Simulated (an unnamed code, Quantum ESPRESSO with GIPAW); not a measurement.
# Working through the 43Ca shielding tensor of CaC2

A GIPAW calculation (PBE, plane-wave PAW, Quantum ESPRESSO with GIPAW in a patched development version; no macroscopic shape term) gives this shielding tensor, in ppm and Cartesian axes, for one Ca site of CaC2 (atom 1; CaC8; site symmetry mmm):

```
    999.27        0.00        0.00
      0.00     1017.69        0.00
      0.00        0.00     1061.72
```

The cell is the Immm form of a database entry, static and at 0 K.

**Task.** Find the isotropic shielding, the principal values, span and skew, and the reduced anisotropy and asymmetry.

1. The isotropic value is a third of the trace: (999.27 + 1017.69 + 1061.72) / 3 = 1026.2 ppm.

2. Line positions depend to first order on the symmetric part alone, (σ + σᵀ)/2, which here differs from the tensor by rounding at most. Less the isotropic value it is

```
    -26.96        0.00        0.00
      0.00       -8.54        0.00
      0.00        0.00       35.49
```

3. For this traceless matrix D, let p = tr(D²)/6 = 343.2 and q = det(D)/2 = 4084. With φ = arccos(q / p^(3/2)) / 3 = 16.68°, the eigenvalues are 2√p cos(φ + 120°·m): 35.5, -8.5 and -27.0. So σ11 = 999.3, σ22 = 1017.7 and σ33 = 1061.7 ppm.

4. Span Ω = σ33 − σ11 = 62.5 ppm. Skew κ = 3(σ_iso − σ22)/Ω = 0.41.

5. In the Haeberlen order, zz is the value farthest from σ_iso (1061.7), yy the nearest (1017.7). The reduced anisotropy is σ_zz − σ_iso = 35.5 ppm and η = (σ_yy − σ_xx)/(σ_zz − σ_iso) = 0.52.

6. From the shielding alone, a static powder pattern of a rigid site is 62.5 ppm wide, with its peak 44.0 ppm from the most shielded edge; the quadrupolar coupling of this nucleus reshapes it and can swamp it.

Measured cost of this study's runs, whether or not they are used above (PBE, CaC2, 3 atoms, k-mesh 8×8×8, cutoff 55 Ry), all on 2 MPI ranks of Arm Neoverse V2, shared host:

| program | run | wall time |
| --- | --- | --- |
| Quantum ESPRESSO's pw.x | SCF | 54 s |
| Quantum ESPRESSO's gipaw.x | NMR shieldings | 10 min |

Each time is that of one step. Some steps read the files of earlier runs, which need not all be listed here.

[Banner, clock, file and message-heading lines were taken out of the pw.x and gipaw.x logs.]

[Logs are printed without paths, hosts, clocks, repeated set-up lines and the standing remarks that a program may print on its own settings, such as how far it seeks lower states.]

[Hosts, paths, dates, database ids (printed as entryN), source tags and the programs' standing remarks are cut or masked in the printed files.]

[This study's Quantum ESPRESSO runs used a patched development version (8.0dev).]
